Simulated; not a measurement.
# Monolayer T-CdI2: surface electronic structure, part 2 of 3

Wanted: the bands by layer, the work function or ionisation potential, and valence spectra of monolayer T-CdI2.

DFT, PBEsol, plane-wave PAW, default files, scalar-relativistic (the session's first sound run).

So far, gap on the k-mesh (eV): step 2 (relaxing the atoms) 2.58.

### 3. Layer-resolved bands, DOS and potential (continued)

Maxima picked by a test of local sharpness, so broad peaks and shoulders can be missing; peaks within 0.45 eV of a curve's cut are left out. Valence peaks, by row:

```
photon energy (eV)  binding energy (eV)  height (% of the maximum within 13 eV)  main shell  its share (%)
              21.2                3.451                                   21.83        I 5p          99.57
              21.2                1.351                                   59.58        I 5p          99.66
              21.2               0.3512                                     100        I 5p          99.65
                60                 11.3                                   4.258        I 5s          73.07
                60                7.201                                     100       Cd 4d          99.82
               100                11.35                                      31        I 5s           95.8
               100                7.201                                     100       Cd 4d          98.73
               100                3.451                                   4.669        I 5p          41.11
               100                1.351                                   5.727        I 5p          91.53
               100               0.3512                                   10.11        I 5p          86.97
              1487                11.35                                   17.35        I 5s          92.44
              1487                7.201                                     100       Cd 4d          98.84
              1487                3.451                                   6.409        I 5p          66.71
              1487                1.351                                   12.16        I 5p          95.97
              1487               0.3512                                    20.9        I 5p          93.71
              5415                11.35                                   93.04        I 5s          97.66
              5415                7.201                                     100       Cd 4d           94.6
              5415                3.451                                   25.98        I 5p          62.41
              5415                1.351                                   45.25        I 5p          97.85
              5415               0.3512                                   75.83        I 5p             98
```

From the valence-band maximum. Table of planar mean, electrostatic potential by z:

```
z (Å)  planar mean, electrostatic potential (eV)
  0.0                                       6.48
  0.5                                       6.48
  1.0                                       6.48
  1.5                                       6.48
  2.0                                       6.48
  2.5                                       6.48
  3.0                                       6.48
  3.5                                       6.48
  4.0                                       6.48
  4.5                                       6.47
  5.0                                       6.45
  5.5                                       6.37
  6.0                                       6.02
  6.5                                       4.46
  7.0                                      0.811
  7.5                                      0.467
  8.0                                     -0.750
  8.5                                      -1.26
  9.0                                      -1.87
  9.5                                      -1.78
 10.0                                      -1.27
 10.5                                     -0.622
 11.0                                      0.448
 11.5                                      0.987
 12.0                                       4.69
 12.5                                       6.07
 13.0                                       6.39
 13.5                                       6.46
 14.0                                       6.47
 14.5                                       6.48
 15.0                                       6.48
 15.5                                       6.48
 16.0                                       6.48
 16.5                                       6.48
 17.0                                       6.48
 17.5                                       6.48
 18.0                                       6.48
```

Window up to 7.4 eV. Shell moments, by row:

```
element  shell  occupied states an atom  centre of occupied part (eV)  rms width of occupied part (eV)  centre up to the window's top (eV)  rms width up to the window's top (eV)
      I     5s                    1.974                        -11.05                            1.457                              -10.87                                  2.148
      I     5p                    5.487                        -1.414                            1.358                              -1.007                                  1.944
     Cd     5s                   0.8338                        -4.642                            2.916                             -0.1461                                  4.415
     Cd    5p*                   0.2508                        -2.014                            1.928                               6.147                                  1.613
     Cd     4d                    9.992                        -7.157                           0.9002                              -7.153                                 0.9221
```

Table of broadened DOS, unweighted empty DOS by E, zero at the valence-band maximum; read off at these points:

E (eV), broadened DOS, unweighted empty DOS (states/eV/cell) and a bar:
```
    -0.93       0.00 
    -0.73       0.00 
    -0.53       0.00 
    -0.33       0.00 
    -0.13       0.00 
    -0.03       0.00 
     0.07       0.00 
     0.27       0.00 
     0.57       0.00 
     0.77       0.00 
     0.97       0.00 
     1.17       0.00 
     1.37       0.00 
     1.57       0.00 
     1.77       0.00 
     1.97       0.02 
     2.17       0.09 #
     2.37       0.28 ##
     2.57       0.64 ####
     2.77       1.22 #######
     3.07       2.15 #############
     3.17       2.25 ##############
     3.27       2.17 #############
     3.47       1.54 #########
     3.67       0.73 ####
     3.87       0.24 #
     4.07       0.09 #
     4.27       0.09 #
     4.47       0.16 #
     4.67       0.36 ##
     4.87       0.78 #####
     5.07       1.17 #######
     5.27       1.25 ########
     5.57       1.66 ##########
     5.77       2.59 ################
     5.97       3.43 #####################
     6.17       4.10 #########################
     6.37       4.75 #############################
     6.57       4.96 ##############################
     6.77       4.94 ##############################
```

Recipe: projected DOS times atomic cross section and asymmetry factor (linear light, 10° from the polarisation), occupied states only, Fermi edge at 77 K, a Lorentzian width of 0.05 eV growing by 0.03 eV per eV of binding energy, and a resolution of 0.6 eV. Each atom is damped by exp[−depth/(λ cos θ)], θ = 75° from the normal, λ from the universal curve. Curves are cut 10 eV under the photon energy, above any shell that the free atom's threshold puts out of reach, or at the lower edge of the window: 6.1 eV at 21.2 eV, 13.7 eV at 60 eV, 13.7 eV at 100 eV, 13.7 eV at 1486.7 eV and 13.7 eV at 5414.7 eV. A star in tables and legends marks shells that hold the states left over by the projection (0.9 % of the filled ones), a stand-in for orbitals that the files don't project on. Matrix elements of the solid and inelastic losses aren't modelled, nor non-dipole terms, which matter above 3 keV.

Share of each shell in the spectrum's area (%), by photon energy:

```
shell  21.2 eV  60 eV  100 eV  1486.7 eV  5414.7 eV
 I 5s      0.0    3.5    23.6       12.4       30.6
 I 5p     99.6    4.7    11.5       24.7       41.0
Cd 5s      0.0    0.2     1.2        1.0        2.4
Cd 4d      0.2   91.6    63.7       61.9       25.9
```

Cross sections used, in Mb an electron:

```
shell  21.2 eV  60 eV  100 eV  1486.7 eV  5414.7 eV
 I 5s        -  0.063   0.046     9.6e-4     8.5e-5
 I 5p      1.9  0.062   0.024     7.5e-4     4.8e-5
Cd 5s   0.0084  0.029   0.020     3.6e-4     3.2e-5
Cd 4d     0.96    2.1   0.086     0.0026     4.5e-5
```

Regions along c: top from 10.5 to 15.0 Å, middle from 8.4 to 10.1 Å.

States with weight above 0.08 nearest the zero at K of the zone, within the window kept, -3.8 to 6.4 eV (levels that the program groups as degenerate share a row):

```
E (eV)  weight, total  weight, top  weight, middle
 -3.68           1.00         0.20            0.38
 -2.26           2.00         0.54            0.60
 -1.85           1.00         0.34            0.10
 -0.40           2.00         0.63            0.46
  3.33           1.00         0.26            0.37
```

States with weight above 0.08 nearest the zero at Γ of the zone, within the window kept, -3.8 to 6.4 eV (levels that the program groups as degenerate share a row):

```
E (eV)  weight, total  weight, top  weight, middle
 -3.06           1.00         0.24            0.42
 -0.57           1.00         0.29            0.26
 -0.32           2.00         0.67            0.26
 -0.04           2.00         0.67            0.31
  2.83           1.00         0.21            0.37
  4.36           1.00         0.26            0.24
  6.12           1.00         0.25            0.05
  6.12           2.00         0.32            0.99
  6.19           1.00         0.35            0.05
```

States with weight above 0.08 nearest the zero at M of the zone, within the window kept, -3.8 to 6.4 eV (levels that the program groups as degenerate share a row):

```
E (eV)  weight, total  weight, top  weight, middle
 -3.76           1.00         0.22            0.37
 -2.75           1.00         0.29            0.24
 -1.40           1.00         0.29            0.22
 -1.31           1.00         0.30            0.27
 -0.28           1.00         0.28            0.29
 -0.12           1.00         0.36            0.11
  2.58           1.00         0.23            0.39
  5.17           1.00         0.28            0.24
```

The largest force component on a free atom is 0.068 eV/Å. The relaxation held a dispersion term that this run leaves out, so the two needn't agree; the term doesn't enter the levels.

### 4. With spin–orbit coupling

This step: DFT, PBEsol, plane-wave PAW, default files, with spin-orbit coupling.

Spin–orbit coupling splits and shifts levels of heavy atoms, so the bands are solved again with spinors.

The input, input.yaml:

```yaml
crystal:
  lattice:
    - [4.332251713, 3.0e-10, 0.0]
    - [-2.1661258567, 3.7518400389, 0.0]
    - [0.0, 0.0, 18.4559570948]
  atoms:
    - { symbol: I, position: [0.0, 0.0, 0.5887722699] }
    - { symbol: Cd, position: [0.3333333333, 0.6666666667, 0.5] }
    - { symbol: I, position: [0.6666666667, 0.3333333333, 0.4112277301] }
kpoints:
  mp_grid: { grid: [6, 6, 1] }
  band_path:
    path:
      - [0.3333333333333, 0.3333333333333, 0.0]
      - [0.0, 0.0, 0.0]
      - [0.5, 0.0, 0.0]
      - [0.3333333333333, 0.3333333333333, 0.0]
    npoints: 20
scf:
  occupations: { method: fermi_dirac, width: 0.02 }
  n_extra_bands: 16
hamiltonian:
  xc: pbesol
  pseudopotentials: { kind: paw_fr }
output:
  forces: true
  write_potential: true
  volumetric_format: []
  fatbands: true
magnetization:
  noncollinear: true
  spin_orbit: true
```

Command:

```
dft run input.yaml --threads 2 --pin off --max-ram 4096MiB --backend cpu --events-out ev --progress --plain --runs-dir out
```

Run time: 3.4 min. Hardware: 2 threads of Arm Neoverse V2, shared host; peak memory 1.6 GiB; 6.7 min of CPU time.

Numbers from this step:

```yaml
free_energy: -23058.8690 eV
fermi_energy: -0.5897 eV
gap_on_the_k_mesh: 2.304 eV
gap_on_the_path: 2.304 eV
least_direct_gap_on_the_path: 2.475 eV
valence_top_on_path: 0 eV
ionisation_potential_upper_face: 6.164 eV
upper_vacuum_level_less_the_lowest_empty_level_kohn_sham_affinity: 3.861 eV
ionisation_potential_lower_face: 6.164 eV
```

The electronic bands at the labelled points (eV, zero at the valence-band maximum; v1 is the highest filled band, c1 the lowest empty one):

```
  point     v4     v3     v2     v1    c1    c2
      K  -0.75  -0.75  -0.57  -0.57  3.04  3.04
halfway  -0.71  -0.71  -0.33  -0.33  3.11  3.11
      Γ  -0.27  -0.27   0.00   0.00  2.56  2.56
halfway  -0.76  -0.76  -0.16  -0.16  2.97  2.97
      M  -0.88  -0.88  -0.17  -0.17  2.30  2.30
halfway  -0.83  -0.83  -0.40  -0.40  2.76  2.76
      K  -0.75  -0.75  -0.57  -0.57  3.04  3.04
```

Side by side:

```
                                                                quantity  this run  base run  difference
                                   ionisation potential, upper face (eV)     6.164    6.4774      -0.313
upper vacuum level less the lowest empty level (Kohn–Sham affinity) (eV)    3.8605    3.8953     -0.0348
                                                  gap on the k-mesh (eV)    2.3035    2.5821      -0.279
```

One result that differs is the gap on the k-mesh, 2.30 eV against 2.58 eV.

### 5. Constant-energy maps

This step: DFT, PBEsol, plane-wave PAW, default files, scalar-relativistic.

Analysers record intensity over the zone at fixed energy, so the same weights are taken on a square grid of wave vectors.

The input, input.yaml:

```yaml
crystal:
  lattice:
    - [4.332251713, 3.0e-10, 0.0]
    - [-2.1661258567, 3.7518400389, 0.0]
    - [0.0, 0.0, 18.4559570948]
  atoms:
    - { symbol: I, position: [0.0, 0.0, 0.5887722699] }
    - { symbol: Cd, position: [0.3333333333, 0.6666666667, 0.5] }
    - { symbol: I, position: [0.6666666667, 0.3333333333, 0.4112277301] }
kpoints:
  mp_grid: { grid: [6, 6, 1] }
scf:
  occupations: { method: fermi_dirac, width: 0.02 }
  n_extra_bands: 8
hamiltonian:
  xc: pbesol
  pseudopotentials: { kind: paw }
output:
  forces: true
  write_potential: true
  volumetric_format: []
  eigenstates:
    kpoints:
      - [0.2842998, -0.2619645, 0.0]
      - [0.3558698, -0.2977495, 0.0]
      - [0.4274398, -0.3335345, 0.0]
      - [0.4990098, -0.3693195, 0.0]
      - [-0.4294201, -0.4051045, 0.0]
      - [-0.3578501, -0.4408895, 0.0]
      # [... 113 more points ...]
      - [-0.07157, 0.035785, 0.0]
      - [0.0, 0.0, 0.0]
    e_range: [-3.0, 1.5]
    unfold:
      supercell_matrix: [[1, 0, 0], [0, 1, 0], [0, 0, 1]]
      layers:
        axis: 3
        edges: [0.189641, 0.429778, 0.453183, 0.546817, 0.570222, 0.810359]
```

Wall time 26 s (2 threads); peak memory 0.87 GiB; 51 s of CPU time.

Numbers from this step:

* free energy: -23050.2708 eV
* Fermi energy: -0.7405 eV
* gap on the k-mesh: 2.582 eV
* ionisation potential, upper face: 6.477 eV
* upper vacuum level less the lowest empty level (Kohn–Sham affinity): 3.895 eV
* ionisation potential, lower face: 6.477 eV

A(k, E = -0.30 eV), top over kx and ky. Zero: valence-band maximum; centre [0, 0, 0]; axes [1, 0, 0], [0, 1, 0].

Ten even steps from '_' (0.53 eV⁻¹) to '@' (1.88 eV⁻¹):
```
..--------::____..--::--..____::--------..
--::____::--::..--==::==--..::--::____::--
**..____::------====--====------::____..**
::--....::--::..--==::==--..::--::....--::
..::======::____..--::--..____::======::..
::::::==++--____..--::--..____--++==::::::
--------------::--::..::--::--------------
__--++==--::::--**--__--**--::::--==++--__
__::--====--....::++==++::....--====--::__
::--::..__::--..::++**++::..--::__..::--::
----::____..**##==++@@++==##**..____::----
::--::..__::--..::++**++::..--::__..::--::
__::--====--....::++==++::....--====--::__
__--++==--::::--**--__--**--::::--==++--__
--------------::--::..::--::--------------
::::::==++--____..--::--..____--++==::::::
..::======::____..--::--..____::======::..
::--....::--::..--==::==--..::--::....--::
**..____::------====--====------::____..**
--::____::--::..--==::==--..::--::____::--
..--------::____..--::--..____::--------..
```
Columns: kx (Å⁻¹) from -1.04 to 1.04; rows upwards: ky (Å⁻¹) from -1.04 to 1.04.

[end of part 2 of 3]

[Logs are printed without paths, hosts, clocks, repeated set-up lines and the standing remarks that a program may print on its own settings, such as how far it seeks lower states.]

[Hosts, paths, dates, database ids (printed as entryN), source tags and the programs' standing remarks are cut or masked in the printed files.]

[Maps of the electrostatic potential energy from the program leave out the sawtooth potential of an applied field or a dipole correction, so their vacuum need not be flat; work functions include it.]
